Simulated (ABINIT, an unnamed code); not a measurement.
# W (Tungsten): electron-phonon coupling

Aim: phonons of metallic W (Tungsten) and how strongly they couple to the electrons.

Method: DFT PBE, scalar-relativistic, plane waves, PseudoDojo norm-conserving pseudopotentials, in ABINIT 10.8.3.

Report form: the programs' logs are mostly left out.

## Step 1: The starting structure

It takes space group Im-3m (No. 229, cubic). Conventional cell: a = 3.165 Å, b = 3.165 Å, c = 3.165 Å, α = 90.00°, β = 90.00°, γ = 90.00°. Nearest to W lie 8 W at 2.74 Å.

## Step 2: A probe with smearing

A first run with smearing and empty bands tells whether the crystal has a gap, which decides between fixed occupations and smearing later on.

probe.abi reads:

```
# ground state
tolvrs 1.0d-08
prtden 1
prtwf 1

# basis, mesh and filling
ecut 31.0
ngkpt 8 8 8
nshiftk 1
shiftk 0.0 0.0 0.0
istwfk *1
occopt 7
tsmear 0.005
nband 13
nstep 100
diemac 9.0
prtebands 0
prtgsr 0

# cell and atoms
acell 3*1.0 Angstrom
rprim 
    -1.582345 1.582345 1.582345
    1.582345 -1.582345 1.582345
    1.582345 1.582345 -1.582345
ntypat 1
znucl 74
natom 1
typat 1
xred 
    0.0 0.0 0.0
pp_dirpath "./pseudo"
pseudos "W.upf"
```

Launch:

```
OMP_NUM_THREADS=1 mpirun -n 16 abinit probe.abi > probe.log
```

Run time: 2.1 s. Hardware: 16 MPI ranks of Arm Neoverse V2, shared host; 31 s of CPU time.

This step gave:

- volume per atom: 15.85 Å³
- pressure: 5.945 GPa
- gap on the k-mesh: 0 eV

No gap opens on this mesh, so smearing is kept; the printed pressure holds the stress of the finite basis too.

## Step 3: Relaxation

The harmonic expansion needs vanishing forces, and a free crystal bears no stress, so cell and atoms are brought to rest. Stress is more sensitive to the basis than forces are: the last 3 Ha under the cutoff are smoothed with ecutsm, and the cutoff is raised above that of the later runs.

relax.abi reads:

```
# relaxation
ionmov 2
optcell 2
dilatmx 1.08
ntime 40
tolmxf 1.0d-05
tolvrs 1.0d-14
prtwf 0
prtden 0
chksymtnons 0

# basis, mesh and filling
ecut 39.0
ecutsm 3.0
ngkpt 12 12 12
nshiftk 1
shiftk 0.0 0.0 0.0
istwfk *1
occopt 7
tsmear 0.01
nband 13
nstep 100
diemac 1000000.0
prtebands 0
prtgsr 0

# cell and atoms
acell 3*1.0 Angstrom
rprim 
    -1.582345 1.582345 1.582345
    1.582345 -1.582345 1.582345
    1.582345 1.582345 -1.582345
ntypat 1
znucl 74
natom 1
typat 1
xred 
    0.0 0.0 0.0
pp_dirpath "./pseudo"
pseudos "W.upf"
```

Launch:

```
OMP_NUM_THREADS=1 mpirun -n 16 abinit relax.abi > relax.log
```

The job ended after 8.2 s (16 MPI ranks; 2.2 min of CPU time).

The steps of the relaxation:

```
step  energy less that of the first step (eV)  largest force (eV/Å)  volume (Å³)
   1                                   0.0000                0.0000        15.85
   2                                  -0.0052                0.0000        16.13
   3                                  -0.0053                0.0000        16.14
   4                                  -0.0053                0.0000        16.14
```

```
conventional cell, symmetrised  before  after  change
                         a (Å)   3.165  3.184  +0.6 %
                         b (Å)   3.165  3.184  +0.6 %
                         c (Å)   3.165  3.184  +0.6 %
              volume (Å³/atom)   15.85  16.14  +1.9 %
```

Final coordinates:

```xyz
1
Lattice="-1.5921 1.5921 1.5921 1.5921 -1.5921 1.5921 1.5921 1.5921 -1.5921" Properties=species:S:1:pos:R:3 pbc="T T T"
W     0.0000    0.0000    0.0000
```

Numbers from this step:

- volume per atom: 16.14 Å³
- pressure: 5.67e-6 GPa

The volume changes by +1.9 % in this run and stands +1.9 % from the first cell.

## Step 4: Self-consistent run for the response

First-order wavefunctions inherit every error of the ground state, hence the very tight tolvrs. Smearing stays on, as the first look found no gap above 0.3 eV.

gs.abi reads:

```
# ground state
tolvrs 1.0d-16
prtden 1
prtwf 1

# basis, mesh and filling
ecut 31.0
ngkpt 12 12 12
nshiftk 1
shiftk 0.0 0.0 0.0
istwfk *1
occopt 7
tsmear 0.01
nband 13
nstep 100
diemac 1000000.0
prtebands 0
prtgsr 0

# cell and atoms
acell 3*1.0 Angstrom
rprim 
    -1.592116235 1.592116235 1.592116235
    1.592116235 -1.592116235 1.592116235
    1.592116235 1.592116235 -1.592116235
ntypat 1
znucl 74
natom 1
typat 1
xred 
    0.0 0.0 0.0
pp_dirpath "./pseudo"
pseudos "W.upf"
```

Launch:

```
OMP_NUM_THREADS=1 mpirun -n 16 abinit gs.abi > gs.log
```

Run time: 3.5 s. Hardware: 16 MPI ranks.

This step gave:

| Item | Value |
| --- | --- |
| pressure | -0.2268 GPa |

The cell stands at -0.23 GPa: the relaxation ran with a smoothed and higher cutoff, and the difference is a stress of the finite basis.

## Step 5: Zone-centre response

At q = 0 one unit cell holds all displacements. The response is solved for single atoms along the cell's directions, and symmetry skips those that follow from others. The crystal is treated as a metal, which screens a static field, so no field response is asked.

dfpt_gamma.abi reads:

```

# common to the responses
getwfk_filepath "gso_WFK"
kptopt 2
nqpt 1
qpt 0.0 0.0 0.0
asr 0
chneut 0

# displacements
rfphon 1
rfatpol 1 1
rfdir 1 1 1
tolvrs 1.0d-10
prtwf 0
prtpot 1

# basis, mesh and filling
ecut 31.0
ngkpt 12 12 12
nshiftk 1
shiftk 0.0 0.0 0.0
istwfk *1
occopt 7
tsmear 0.01
nband 13
nstep 100
diemac 1000000.0
prtebands 0
prtgsr 0

# cell and atoms
acell 3*1.0 Angstrom
rprim 
    -1.592116235 1.592116235 1.592116235
    1.592116235 -1.592116235 1.592116235
    1.592116235 1.592116235 -1.592116235
ntypat 1
znucl 74
natom 1
typat 1
xred 
    0.0 0.0 0.0
pp_dirpath "./pseudo"
pseudos "W.upf"
```

Launch:

```
OMP_NUM_THREADS=1 mpirun -n 16 abinit dfpt_gamma.abi > dfpt_gamma.log
```

Run time: 5.7 s. Hardware: 16 MPI ranks.

With one atom there are acoustic modes alone, which should vanish; they come out at 1.12 cm⁻¹ in size, the error that the sum rule removes later.

## Step 6: Phonons on a q mesh

Linear response treats each wavevector of the 6×6×6 mesh in the unit cell; the first-order potentials are kept for the electron-phonon matrix elements.

dfpt_q.abi reads:

```
ndtset 15

# wavevectors
qpt1 0.1666666667 0.0 0.0
qpt2 0.3333333333 0.0 0.0
qpt3 0.5 0.0 0.0
qpt4 0.1666666667 0.1666666667 0.0
qpt5 0.3333333333 0.1666666667 0.0
qpt6 0.3333333333 0.3333333333 0.0
qpt7 0.1666666667 0.1666666667 0.1666666667
qpt8 0.3333333333 0.1666666667 0.1666666667
qpt9 -0.1666666667 0.1666666667 0.1666666667
qpt10 -0.3333333333 0.3333333333 0.1666666667
qpt11 0.5 0.5 0.1666666667
qpt12 -0.3333333333 0.5 0.1666666667
qpt13 -0.3333333333 0.3333333333 0.3333333333
qpt14 0.5 0.5 0.3333333333
qpt15 0.5 0.5 0.5

# displacements
getwfk_filepath "gso_WFK"
getwfq_filepath "gso_WFK"
kptopt 3
nqpt 1
rfphon 1
rfatpol 1 1
rfdir 1 1 1
tolvrs 1.0d-10
prtwf 0
prtpot 1

# basis, mesh and filling
ecut 31.0
ngkpt 12 12 12
nshiftk 1
shiftk 0.0 0.0 0.0
istwfk *1
occopt 7
tsmear 0.01
nband 13
nstep 100
diemac 1000000.0
prtebands 0
prtgsr 0

# cell and atoms
acell 3*1.0 Angstrom
rprim 
    -1.592116235 1.592116235 1.592116235
    1.592116235 -1.592116235 1.592116235
    1.592116235 1.592116235 -1.592116235
ntypat 1
znucl 74
natom 1
typat 1
xred 
    0.0 0.0 0.0
pp_dirpath "./pseudo"
pseudos "W.upf"
```

Launch:

```
OMP_NUM_THREADS=1 mpirun -n 16 abinit dfpt_q.abi > dfpt_q.log
```

Run time: 18 min. Hardware: 16 MPI ranks; 4.7 h of CPU time.

Numbers from this step:

- lowest mode on the q mesh (acoustic ones at the zone centre apart): 66.75 cm⁻¹

Frequencies (cm⁻¹) before the sum rule at the irreducible wavevectors but Γ, which is solved apart; negative means imaginary. Frequencies by wavevector:

| q (fractions) | star | mode 1 | mode 2 | mode 3 |
| --- | --- | --- | --- | --- |
| 0.1667 0 0 | 12 | 66.75 | 68.87 | 117.4 |
| 0.3333 0 0 | 12 | 122.3 | 123.1 | 188.6 |
| 0.5 0 0 | 6 | 124.8 | 147 | 216.5 |
| 0.1667 0.1667 0 | 24 | 111.4 | 118.4 | 170.4 |
| 0.3333 0.1667 0 | 48 | 146.6 | 156.7 | 199 |
| 0.3333 0.3333 0 | 8 | 162 | 186.6 | 186.6 |
| 0.1667 0.1667 0.1667 | 8 | 151.2 | 151.2 | 186.7 |
| 0.3333 0.1667 0.1667 | 12 | 159.9 | 173.8 | 192.3 |
| -0.1667 0.1667 0.1667 | 6 | 93.49 | 93.49 | 158.2 |
| -0.3333 0.3333 0.1667 | 24 | 133.3 | 137.2 | 198.8 |
| 0.5 0.5 0.1667 | 12 | 140.6 | 170.7 | 207.9 |
| -0.3333 0.5 0.1667 | 24 | 159.3 | 169.3 | 200.7 |
| -0.3333 0.3333 0.3333 | 6 | 147 | 147 | 209.7 |
| 0.5 0.5 0.3333 | 12 | 158.5 | 183.2 | 186.3 |
| 0.5 0.5 0.5 | 1 | 176.2 | 176.2 | 176.2 |

## Step 7: Dispersion

anaddb transforms the dynamical matrices to force constants and back along the path; points of the mesh come back as solved, but for the sum rule and, in polar crystals, the LO-TO term at Γ; the rest is interpolation.

anaddb.abi reads:

```
ddb_filepath "all_DDB"
output_file "anaddb.abo"
outdata_prefix "anaddb"
ifcflag 1
ngqpt 6 6 6
nqshft 1
q1shft 0.0 0.0 0.0
asr 1
chneut 0
dipdip 0
dipquad 0
quadquad 0
enunit 0
eivec 0
nph1l 62
qph1l 
    0.0 0.0 0.0 1.0
    0.05 -0.05 0.05 1.0
    0.1 -0.1 0.1 1.0
    0.15 -0.15 0.15 1.0
    0.2 -0.2 0.2 1.0
    0.25 -0.25 0.25 1.0
    0.3 -0.3 0.3 1.0
    0.35 -0.35 0.35 1.0
    0.4 -0.4 0.4 1.0
    0.45 -0.45 0.45 1.0
    0.5 -0.5 0.5 1.0
    0.45 -0.45 0.5 1.0
    0.4 -0.4 0.5 1.0
    0.35 -0.35 0.5 1.0
    0.3 -0.3 0.5 1.0
    0.25 -0.25 0.5 1.0
    0.2 -0.2 0.5 1.0
    0.15 -0.15 0.5 1.0
    0.1 -0.1 0.5 1.0
    0.05 -0.05 0.5 1.0
    0.0 0.0 0.5 1.0
    0.0 0.0 0.45 1.0
    0.0 0.0 0.4 1.0
    0.0 0.0 0.35 1.0
    0.0 0.0 0.3 1.0
    0.0 0.0 0.25 1.0
    0.0 0.0 0.2 1.0
    0.0 0.0 0.15 1.0
    0.0 0.0 0.1 1.0
    0.0 0.0 0.05 1.0
    0.0 0.0 0.0 1.0
    0.025 0.025 0.025 1.0
    0.05 0.05 0.05 1.0
    0.075 0.075 0.075 1.0
    0.1 0.1 0.1 1.0
    0.125 0.125 0.125 1.0
    0.15 0.15 0.15 1.0
    0.175 0.175 0.175 1.0
    0.2 0.2 0.2 1.0
    0.225 0.225 0.225 1.0
    0.25 0.25 0.25 1.0
    0.275 0.175 0.275 1.0
    0.3 0.1 0.3 1.0
    0.325 0.025 0.325 1.0
    0.35 -0.05 0.35 1.0
    0.375 -0.125 0.375 1.0
    0.4 -0.2 0.4 1.0
    0.425 -0.275 0.425 1.0
    0.45 -0.35 0.45 1.0
    0.475 -0.425 0.475 1.0
    0.5 -0.5 0.5 1.0
    0.25 0.25 0.25 1.0
    0.225 0.225 0.275 1.0
    0.2 0.2 0.3 1.0
    0.175 0.175 0.325 1.0
    0.15 0.15 0.35 1.0
    0.125 0.125 0.375 1.0
    0.1 0.1 0.4 1.0
    0.075 0.075 0.425 1.0
    0.05 0.05 0.45 1.0
    0.025 0.025 0.475 1.0
    0.0 0.0 0.5 1.0
```

mrgddb.in reads:

```
all_DDB
merged
16
dfpt_gammao_DDB
dfpt_qo_DS1_DDB
dfpt_qo_DS2_DDB
dfpt_qo_DS3_DDB
dfpt_qo_DS4_DDB
dfpt_qo_DS5_DDB
dfpt_qo_DS6_DDB
dfpt_qo_DS7_DDB
dfpt_qo_DS8_DDB
dfpt_qo_DS9_DDB
dfpt_qo_DS10_DDB
dfpt_qo_DS11_DDB
dfpt_qo_DS12_DDB
dfpt_qo_DS13_DDB
dfpt_qo_DS14_DDB
dfpt_qo_DS15_DDB
```

Launch:

```
mrgddb < mrgddb.in > mrgddb.log
OMP_NUM_THREADS=1 anaddb anaddb.abi > anaddb.log
```

Elapsed: 0.55 s, on 1 thread.

Numbers from this step:

```
lowest frequency on the path : 0 cm⁻¹
```

Anaddb. The phonon branches at the labelled points (cm⁻¹):

```csv
point,branch 1,branch 2,branch 3
Γ,0,0,0
halfway,129,129,195
H,176,176,176
halfway,149,182,198
N,125,147,216
halfway,98,100,159
Γ,0,0,0
halfway,122,122,171
P,178,178,178
halfway,171,186,186
H,176,176,176
jump to P,178,178,178
halfway,154,165,198
N,125,147,216
```

All branches are real along the path.

## Step 8: Density of states

Sums over the zone need many more wavevectors than were solved, so the interpolation is sampled on a dense mesh.

anaddb.abi reads:

```
ddb_filepath "all_DDB"
output_file "anaddb.abo"
outdata_prefix "anaddb"
ifcflag 1
ngqpt 6 6 6
nqshft 1
q1shft 0.0 0.0 0.0
asr 1
chneut 0
dipdip 0
dipquad 0
quadquad 0
prtdos 2
ng2qpt 20 20 20
dosdeltae 4.5563e-06
ntemper 11
temperinc 100.0
tempermin 0.0
```

Launch:

```
OMP_NUM_THREADS=1 anaddb anaddb.abi > anaddb.log
```

Elapsed: 0.68 s, on 1 thread.

Numbers from this step:

| Item | Value |
| --- | --- |
| share of modes beyond 3i cm⁻¹ on the dense interpolated mesh | 0 |
| zero-point energy per atom | 29.16 meV |
| heat capacity at 300 K | 23.75 J/(mol atoms K) |
| vibrational entropy at 300 K | 33.44 J/(mol atoms K) |

Tetrahedra. The phonon density of states by wavenumber; read off at these points:

```csv
wavenumber (cm⁻¹),phonon density of states (1/cm⁻¹/cell)
0.0,0
10.0,3.0e-5
20.0,1.6e-4
30.0,4.8e-4
40.0,9.0e-4
50.0,0.00143
60.0,0.00208
70.0,0.00287
80.0,0.00383
90.0,0.00507
100.0,0.00666
110.0,0.00884
120.0,0.0124
130.0,0.0235
140.0,0.0312
148.0,0.0412
150.0,0.0404
160.0,0.0372
170.0,0.0270
180.0,0.0217
190.0,0.0398
200.0,0.0318
210.0,0.00969
220.0,0
```

Harmonic thermodynamic functions per atom, summed over the density of states scaled to three modes an atom; melting is ignored. Thermodynamic functions:

| T (K) | F_vib (meV/atom) | S (J/mol-atom/K) | C_V (J/mol-atom/K) |
| --- | --- | --- | --- |
| 0 | 29.16 | 0 | 0 |
| 50 | 28.88 | 2.257 | 6.365 |
| 100 | 25.71 | 10.25 | 16.54 |
| 200 | 7.45 | 24.05 | 22.37 |
| 300 | -22.62 | 33.44 | 23.75 |
| 400 | -61.02 | 40.35 | 24.26 |
| 500 | -105.8 | 45.8 | 24.5 |
| 600 | -155.6 | 50.28 | 24.64 |
| 700 | -209.8 | 54.08 | 24.72 |
| 800 | -267.6 | 57.38 | 24.77 |
| 900 | -328.6 | 60.3 | 24.81 |
| 1000 | -392.4 | 62.92 | 24.83 |

At 300 K the heat capacity has reached 95 % of the Dulong-Petit value.

## Step 9: Levels on a dense mesh

The coupling is a sum over pairs of states at the Fermi level and needs a much denser mesh than the density does.

nscf.abi reads:

```
# bands on a dense mesh
iscf -2
getden_filepath "gso_DEN"
tolwfr 1.0d-16
nbdbuf 2
prtwf 1

# basis, mesh and filling
ecut 31.0
ngkpt 24 24 24
nshiftk 1
shiftk 0.0 0.0 0.0
istwfk *1
occopt 7
tsmear 0.01
nband 13
nstep 100
diemac 1000000.0
prtebands 0
prtgsr 0

# cell and atoms
acell 3*1.0 Angstrom
rprim 
    -1.592116235 1.592116235 1.592116235
    1.592116235 -1.592116235 1.592116235
    1.592116235 1.592116235 -1.592116235
ntypat 1
znucl 74
natom 1
typat 1
xred 
    0.0 0.0 0.0
pp_dirpath "./pseudo"
pseudos "W.upf"
```

Launch:

```
OMP_NUM_THREADS=1 mpirun -n 16 abinit nscf.abi > nscf.log
```

Run time: 8 s. Hardware: 16 MPI ranks.

## Step 10: Coupling on the Fermi surface

The double-delta sum over the Fermi surface is done by tetrahedra, which need no width.

eph.abi reads:

```
# electron-phonon driver
optdriver 7
eph_task 1
getwfk_filepath "nscfo_WFK"
getddb_filepath "all_DDB"
getdvdb_filepath "all_DVDB"
ddb_ngqpt 6 6 6
eph_intmeth 2
eph_fsewin 0.15
symdynmat 0
dipdip 0
dipquad 0
quadquad 0
ph_ngqpt 18 18 18
ph_nqshift 1
ph_qshift 0.0 0.0 0.0
ph_intmeth 1
ph_smear 3.0 meV
ph_ndivsm 8
ph_nqpath 6
ph_qpath 
    0.0 0.0 0.0
    0.5 -0.5 0.5
    0.0 0.0 0.5
    0.0 0.0 0.0
    0.25 0.25 0.25
    0.5 -0.5 0.5
prtphdos 0

# basis, mesh and filling
ecut 31.0
ngkpt 24 24 24
nshiftk 1
shiftk 0.0 0.0 0.0
istwfk *1
occopt 7
tsmear 0.01
nband 13
nstep 100
diemac 1000000.0
prtebands 0
prtgsr 0

# cell and atoms
acell 3*1.0 Angstrom
rprim 
    -1.592116235 1.592116235 1.592116235
    1.592116235 -1.592116235 1.592116235
    1.592116235 1.592116235 -1.592116235
ntypat 1
znucl 74
natom 1
typat 1
xred 
    0.0 0.0 0.0
pp_dirpath "./pseudo"
pseudos "W.upf"
```

Launch:

```
mrgdv merge all_DVDB dfpt_gammao_POT1 dfpt_qo_DS10_POT1 dfpt_qo_DS10_POT3 dfpt_qo_DS11_POT1 dfpt_qo_DS11_POT3 dfpt_qo_DS12_POT1 dfpt_qo_DS12_POT2 dfpt_qo_DS12_POT3 dfpt_qo_DS13_POT1 dfpt_qo_DS14_POT1 dfpt_qo_DS14_POT3 dfpt_qo_DS15_POT1 dfpt_qo_DS1_POT1 dfpt_qo_DS1_POT2 dfpt_qo_DS2_POT1 dfpt_qo_DS2_POT2 dfpt_qo_DS3_POT1 dfpt_qo_DS3_POT2 dfpt_qo_DS4_POT1 dfpt_qo_DS4_POT3 dfpt_qo_DS5_POT1 dfpt_qo_DS5_POT2 dfpt_qo_DS5_POT3 dfpt_qo_DS6_POT1 dfpt_qo_DS6_POT3 dfpt_qo_DS7_POT1 dfpt_qo_DS8_POT1 dfpt_qo_DS8_POT2 dfpt_qo_DS9_POT1
OMP_NUM_THREADS=1 mpirun -n 16 abinit eph.abi > eph.log
```

It took 29 s on 16 MPI ranks.

Numbers from this step:

| Item | Value |
| --- | --- |
| electron-phonon coupling constant | 0.2907 |
| density of states at the Fermi level | 0.3961 states/eV/cell |
| logarithmic mean frequency weighted by the coupling | 218.6 K |

Couplings of single modes at the solved wavevectors; frequencies and widths converted from Hartree. Mode couplings, the first 40 of 45 rows:

```csv
q (fractions),mode,frequency (cm⁻¹),lambda,linewidth (GHz)
0.1667 0 0,1,66.8,0.0536,1.11
0.1667 0 0,2,68.9,0.1305,2.86
0.1667 0 0,3,117.4,0.1086,6.92
0.3333 0 0,1,122.3,0.035,2.42
0.3333 0 0,2,123.1,0.0587,4.12
0.3333 0 0,3,188.6,0.237,38.97
0.5 0 0,1,124.8,0.3632,26.16
0.5 0 0,2,147,0.035,3.5
0.5 0 0,3,216.5,0.2859,61.99
0.1667 0.1667 0,1,111.4,0.0434,2.49
0.1667 0.1667 0,2,118.4,0.0665,4.31
0.1667 0.1667 0,3,170.4,0.0586,7.86
0.3333 0.1667 0,1,146.6,0.0912,9.07
0.3333 0.1667 0,2,156.7,0.0725,8.24
0.3333 0.1667 0,3,199,0.085,15.57
0.3333 0.3333 0,1,162,0,0
0.3333 0.3333 0,2,186.6,4.00e-4,0.06
0.3333 0.3333 0,3,186.6,0.003,0.48
0.1667 0.1667 0.1667,1,151.2,0.007,0.74
0.1667 0.1667 0.1667,2,151.2,0.0062,0.66
0.1667 0.1667 0.1667,3,186.7,0.0188,3.03
0.3333 0.1667 0.1667,1,159.9,0.0713,8.44
0.3333 0.1667 0.1667,2,173.9,0.0211,2.96
0.3333 0.1667 0.1667,3,192.3,0.0539,9.22
-0.1667 0.1667 0.1667,1,93.5,0.1123,4.54
-0.1667 0.1667 0.1667,2,93.5,0.1123,4.54
-0.1667 0.1667 0.1667,3,158.2,0.0364,4.22
-0.3333 0.3333 0.1667,1,133.3,0.1131,9.3
-0.3333 0.3333 0.1667,2,137.2,0.2224,19.36
-0.3333 0.3333 0.1667,3,198.8,0.1101,20.13
0.5 0.5 0.1667,1,140.6,0.2583,23.63
0.5 0.5 0.1667,2,170.7,0.0373,5.03
0.5 0.5 0.1667,3,207.9,0.048,9.6
-0.3333 0.5 0.1667,1,159.3,0.061,7.17
-0.3333 0.5 0.1667,2,169.3,0.0487,6.46
-0.3333 0.5 0.1667,3,200.7,0.013,2.43
-0.3333 0.3333 0.3333,1,147,0.3864,38.62
-0.3333 0.3333 0.3333,2,147,0.3864,38.62
-0.3333 0.3333 0.3333,3,209.7,0.288,58.55
0.5 0.5 0.3333,1,158.5,0.2541,29.53
```

ω_log is not in the output file: it is worked out here from the mode couplings with the weights of the stars. The run also writes an interpolated α²F; it is smeared by 3 meV, which distorts soft spectra, and is not used here.

λ sums to 0.29 on the q mesh, where the acoustic modes at Γ count as zero; the strongest single coupling, 0.39, is that of mode 1 at q = (-0.3333 0.3333 0.3333) (the Gaussian sums give totals of 0.26 and 0.39).

## Step 11: Coupling on the Fermi surface

The same sum with Gaussians of 0.14 eV shows how far λ hangs on the way of summing.

Changes to eph.abi since step 10:

```diff
@@ -7,3 +7,4 @@
 ddb_ngqpt 6 6 6
-eph_intmeth 2
+eph_intmeth 1
+eph_fsmear 0.005
 eph_fsewin 0.15
```

Launch:

```
OMP_NUM_THREADS=1 mpirun -n 16 abinit eph.abi > eph.log
```

Wall time 1.9 min (16 MPI ranks); 30 min of CPU time.

This step gave:

| Property | Result |
| --- | --- |
| electron-phonon coupling constant | 0.2601 |
| logarithmic mean frequency weighted by the coupling | 220.5 K |

Couplings of single modes at the solved wavevectors; frequencies and widths converted from Hartree. Mode couplings, the first 40 of 45 rows:

```csv
q (fractions),mode,frequency (cm⁻¹),lambda,linewidth (GHz)
0.1667 0 0,1,66.8,0.0448,0.92
0.1667 0 0,2,68.9,0.0912,2
0.1667 0 0,3,117.4,0.0513,3.27
0.3333 0 0,1,122.3,0.0359,2.49
0.3333 0 0,2,123.1,0.0486,3.41
0.3333 0 0,3,188.6,0.1508,24.8
0.5 0 0,1,124.8,0.3883,27.96
0.5 0 0,2,147,0.0509,5.09
0.5 0 0,3,216.5,0.1703,36.92
0.1667 0.1667 0,1,111.4,0.0552,3.17
0.1667 0.1667 0,2,118.4,0.0374,2.43
0.1667 0.1667 0,3,170.4,0.0703,9.44
0.3333 0.1667 0,1,146.6,0.0868,8.63
0.3333 0.1667 0,2,156.7,0.0688,7.81
0.3333 0.1667 0,3,199,0.058,10.62
0.3333 0.3333 0,1,162,0.0057,0.69
0.3333 0.3333 0,2,186.6,0.0406,6.54
0.3333 0.3333 0,3,186.6,0.0406,6.54
0.1667 0.1667 0.1667,1,151.2,0.0047,0.5
0.1667 0.1667 0.1667,2,151.2,0.0047,0.5
0.1667 0.1667 0.1667,3,186.7,0.0105,1.69
0.3333 0.1667 0.1667,1,159.9,0.0283,3.35
0.3333 0.1667 0.1667,2,173.9,0.0214,2.99
0.3333 0.1667 0.1667,3,192.3,0.0458,7.84
-0.1667 0.1667 0.1667,1,93.5,0.1045,4.22
-0.1667 0.1667 0.1667,2,93.5,0.1045,4.22
-0.1667 0.1667 0.1667,3,158.2,0.0412,4.76
-0.3333 0.3333 0.1667,1,133.3,0.0969,7.96
-0.3333 0.3333 0.1667,2,137.2,0.1679,14.61
-0.3333 0.3333 0.1667,3,198.8,0.1136,20.77
0.5 0.5 0.1667,1,140.6,0.2025,18.52
0.5 0.5 0.1667,2,170.7,0.0469,6.33
0.5 0.5 0.1667,3,207.9,0.0352,7.04
-0.3333 0.5 0.1667,1,159.3,0.0597,7.01
-0.3333 0.5 0.1667,2,169.3,0.0642,8.51
-0.3333 0.5 0.1667,3,200.7,0.02,3.72
-0.3333 0.3333 0.3333,1,147,0.4175,41.72
-0.3333 0.3333 0.3333,2,147,0.4175,41.72
-0.3333 0.3333 0.3333,3,209.7,0.3407,69.26
0.5 0.5 0.3333,1,158.5,0.1524,17.71
```

ω_log is not in the output file: it is worked out here from the mode couplings with the weights of the stars. The run also writes an interpolated α²F; it is smeared by 3 meV, which distorts soft spectra, and is not used here.

λ sums to 0.26 on the q mesh, where the acoustic modes at Γ count as zero, against 0.29 by tetrahedra; the strongest single coupling, 0.42, is that of mode 1 at q = (-0.3333 0.3333 0.3333).

(Part 1 of 2 ends here.)

[Host names and launcher messages were left out of these logs when they were recorded.]

[Logs are printed without paths, hosts, clocks, repeated set-up lines and the standing remarks that a program may print on its own settings, such as how far it seeks lower states.]

[Hosts, paths, dates, database ids (printed as entryN), source tags and the programs' standing remarks are cut or masked in the printed files.]
